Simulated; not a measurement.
# Quasiparticle gap of WS2 (layers cut from the bulk crystal), part 2 of 2

Aim: the quasiparticle gap of WS2 (layers cut from the bulk crystal), starting from PBE.

PBE, then G0W0 on it, plane waves, PAW. Known limits of the many-body steps: not at the basis limit; coarse mesh for a sheet; no spin-orbit coupling.

So far. Step 2 (Bands along the symmetry lines): The gap is indirect, with the least direct gap 0.52 eV higher. Step 3 (G0W0 on the 9×9×1 mesh): The gap on the mesh goes from 1.45 eV to 2.04 eV, a correction of +0.59 eV. Between the two edge states, bare exchange in place of the xc potential would open the gap by 4.88 eV, and correlation takes back 4.29 eV. The start differs from the 1.35 eV found before because this mesh misses an edge.

## 3. G0W0 on the 9×9×1 mesh (continued)

Level of this step: G0W0 on PBE, plane waves, PAW; PAW set soft_1.

How the two edges are built up, in eV (the quasiparticle level is the starting level plus Σx plus Σc less Vxc):

```tsv
run	edge	start	Σx	Σc	Vxc	Z	QP
G0W0	valence top	-5.27	-19.11	0.77	-18.26	0.75	-5.34
G0W0	conduction bottom	-3.82	-13.29	-3.52	-17.32	0.76	-3.30
```

The mesh misses an edge: the PBE gap is 1.45 eV on it and 1.35 eV over path and its own mesh together. Taking the shift of +0.59 eV as rigid gives 1.94 eV for the zone.

## 4. Spin-orbit coupling

The many-body steps leave out spin-orbit coupling, so its effect is taken from a two-component run, with twice the bands.

This step: DFT, PBE with spin-orbit coupling, plane waves, PAW; PAW set soft_1.

input.yaml reads:

```yaml
crystal:
  lattice:
    - [3.1571023011, 0.0, 0.0]
    - [-1.5785511505, 2.7341307951, 0.0]
    - [0.0, 0.0, 41.7]
  atoms:
    - { symbol: S, position: [0.6666666667, 0.3333333333, 0.3892577191] }
    - { symbol: W, position: [0.3333333333, 0.6666666667, 0.4270625379] }
    - { symbol: S, position: [0.6666666667, 0.3333333333, 0.4648236041] }
    - { symbol: S, position: [0.3333333333, 0.6666666667, 0.5351763959] }
    - { symbol: W, position: [0.6666666667, 0.3333333333, 0.5729374621] }
    - { symbol: S, position: [0.3333333333, 0.6666666667, 0.6107422809] }
  periodic: [true, true, false]
kpoints:
  mp_grid: { grid: [9, 9, 1] }
  band_path:
    path:
      - [0.0, 0.0, 0.0]
      - [0.5, 0.0, 0.0]
      - [0.3333333333, 0.3333333333, 0.0]
      - [0.1666666667, 0.1666666667, 0.0]
    npoints: 1
hamiltonian:
  xc: pbe
  pseudopotentials: { kind: paw_fr, paw: { folder: soft_1 } }
scf:
  occupations: { method: fixed }
  n_extra_bands: 12
magnetization:
  noncollinear: true
  spin_orbit: true
output:
  eigenvalues: true
```

Started as:

```
$ dft run input.yaml --threads 2 --pin off --max-ram 73728MiB --backend cuda --events-out ev --progress --plain --runs-dir out --devices 1 --max-vram 13GiB
```

Numbers of over 12 decimals in the logs are rounded to 6 here.

The log of the run:

```text
[...]
GPUs: using 1 of 1 available (devices: 1).
[...]
non-collinear run that drives no moment, with spin-orbit: no starting moment large enough to seed its density (crystal.atoms[].spin), no starting occupations that ask for one, no magnetisation constraint and no magnetic field, so the semilocal B_xc is pinned to zero
[...]
GPU FFT provider: cuFFT
GPU libraries: cuBLAS 13.8.2, cuFFT 12.4.0, cuSOLVER 12.3.4
Crystal: 6 atoms, lattice volume = 359.952 Å³
Basis set: ecut = 420 eV, 6919 PW (Γ)
Bands: 64, of which v1, the nominal top of the filled ones, is band 52 counted from 1 (51 counted from 0)
Symmetry: 12 space group operations + 12 with time reversal
[...]
k-points: 12 of 81
Projection manifold: j_resolved (fully-relativistic pseudo-atomic orbitals)
[...]
GPU buffer pool allocated for 165888 grid points (all kernels)
[...]
SCF iter   1: F=—  HF=-24435.096157 eV  |F-HF|=—  |Δ(HF+E_count)|=         —  Δρ=2.62e-2  dr2=2.82e0  dr2_m=0.00e0 (ungated)  ethr=3.10e-3  |M|=0.00e0 ∫|m|=0.00e0 μB  |m|>n=0.0e0 m-floor=0.0e0 τ_xc=0.0e0  β_m=0.30  ⟨swp⟩=7.3  Hψ=2518  notcnv=0  defer=84
[...]
spin=Noncollinear: Resta preconditioning applied to the charge; magnetization (m_x, m_y, m_z) channels mix plain (no charge-response kernel on spin).
SCF iter   2: F=—  HF=-24434.512009 eV  |F-HF|=—  |Δ(HF+E_count)|=   5.84e-1  Δρ=1.53e-2  dr2=9.29e-1  dr2_m=0.00e0 (ungated)  ethr=3.10e-3  |M|=0.00e0 ∫|m|=0.00e0 μB  |m|>n=0.0e0 m-floor=0.0e0 τ_xc=0.0e0  β_m=0.45  ⟨swp⟩=3.6  Hψ=751  notcnv=0  defer=82
[...]
SCF iter  10: F=-24434.232196 eV  HF=-24434.232196 eV  |F-HF|=3.10e-8  |Δ(HF+E_count)|=   9.16e-8  Δρ=2.95e-6  dr2=4.58e-8  dr2_m=0.00e0 (ungated)  ethr=1.92e-10  |M|=0.00e0 ∫|m|=0.00e0 μB  |m|>n=0.0e0 m-floor=0.0e0 τ_xc=0.0e0  ⟨swp⟩=19.0  Hψ=2920  notcnv=0
SCF 1 converged in 10 iterations: F = -24434.232196 eV  dr2 = 4.58e-8
[...]
SCF converged after 10 iterations
Magnetization: |M| = 0.0000 μB,  M = (+0.0000, +0.0000, +0.0000) μB
Absolute magnetization: 0.0000 μB (∫|m|)
  site 0: m = (+0.0000, +0.0000, +0.0000) μB, |m| = 0.0000 μB  (R = 0.99 Å)
  site 1: m = (+0.0000, +0.0000, +0.0000) μB, |m| = 0.0000 μB  (R = 0.99 Å)
  site 2: m = (+0.0000, +0.0000, +0.0000) μB, |m| = 0.0000 μB  (R = 0.99 Å)
  site 3: m = (+0.0000, +0.0000, +0.0000) μB, |m| = 0.0000 μB  (R = 0.99 Å)
  site 4: m = (+0.0000, +0.0000, +0.0000) μB, |m| = 0.0000 μB  (R = 0.99 Å)
  site 5: m = (+0.0000, +0.0000, +0.0000) μB, |m| = 0.0000 μB  (R = 0.99 Å)
Free energy (F): -24434.232196 eV
[...]
Internal energy: -24434.232196 eV  (E = F + TS)
E sigma→0 (E₀):  -24434.232196 eV
Fermi energy:    -5.245478 eV
[...]
--- Band table (eV; the first three rows and the last of 12) ---
  k-point 0: bands = [... 48 lower, -5.9793, -5.9793, -5.2455, -5.2455, -2.8441, -2.8441, -2.8387, -2.8387, ... 8 higher]
  k-point 1: bands = [... 48 lower, -6.0341, -6.0341, -5.5521, -5.5521, -3.1541, -3.1541, -3.0652, -3.0652, ... 8 higher]
  k-point 2: bands = [... 48 lower, -6.4309, -6.4309, -6.3602, -6.3602, -3.6141, -3.6141, -3.2640, -3.2640, ... 8 higher]
  k-point 11: bands = [... 48 lower, -5.9076, -5.9076, -5.4732, -5.4732, -3.8039, -3.8039, -3.7646, -3.7646, ... 8 higher]
```

Run time: 4.5 s. Hardware: 1 × NVIDIA H100 80GB HBM3 (shared by 6 runs) with 2 threads of AMD EPYC 7R13 (Zen 3), shared host; peak memory 1 GiB; 4.5 s of CPU time.

Numbers from this step:

- gap: 1.291 eV
- valence top at: Γ
- conduction bottom at: k = (0.167, 0.167, 0.000)
- least direct gap: 1.669 eV
- cell height: 41.70 Å
- thickness between outer atoms: 9.236 Å
- ionisation potential (top face): 5.245 eV
- electron affinity (top face): 3.955 eV

The gap stands −0.06 eV against PBE.

With spin-orbit coupling the PBE gap goes from 1.354 eV to 1.291 eV, a change of −0.063 eV, read at the same corners and edge points and on the mesh. Added to the G0W0 gap, 1.945 eV (2.042 eV on the mesh, less 0.097 eV for edges off it), it gives 1.882 eV.

## 5. Summary of results

* PBE gap: 1.35 eV, indirect
* G0W0 gap on the mesh: 2.04 eV, from k = Γ to k = (0.111, 0.222, 0.000)
* G0W0 gap over the zone (rigid shift): 1.94 eV
* with the spin-orbit change: 1.88 eV
* GW settings: 9×9×1 mesh, 478 empty bands, screening to 70 eV, PAW set soft_1 files
* known limits: not at the basis limit; coarse mesh for a sheet

G0W0 changes the gap by +0.59 eV, from 1.45 eV to 2.04 eV on the mesh: the valence edge shifts by −0.07 eV and the conduction edge by +0.52 eV on the run's own scale; in a sheet such absolute shifts are far from their band limit. Z is 0.75 and 0.76 at the edges, as usual for well-defined quasiparticles. The GW step took 58 s, about 9.2 times the 6.2 s of the PBE step. The run is at finite bands, cutoff and mesh; with a second rung (217 bands and 38 eV gave 2.00 eV, 504 bands and 70 eV 2.04 eV), a line in one over the bands estimates the limit at 2.07 eV on this mesh. The mesh in the plane is coarse for a sheet; gap and any exciton binding can still move on denser ones.

[Paths, hosts, dates, memory and timing lines, banners, echoed tables and standing remarks are left out of the program output.]

[Logs are printed without paths, hosts, clocks, repeated set-up lines and the standing remarks that a program may print on its own settings, such as how far it seeks lower states.]

[Runs of the session that timed out or met a known fault of the program may be left out.]

[Cells called generated may have been cut or substituted from an entry of the Crystallography Open Database or the Materials Project.]

[Hosts, paths, dates, database ids (printed as entryN), source tags and the programs' standing remarks are cut or masked in the printed files.]
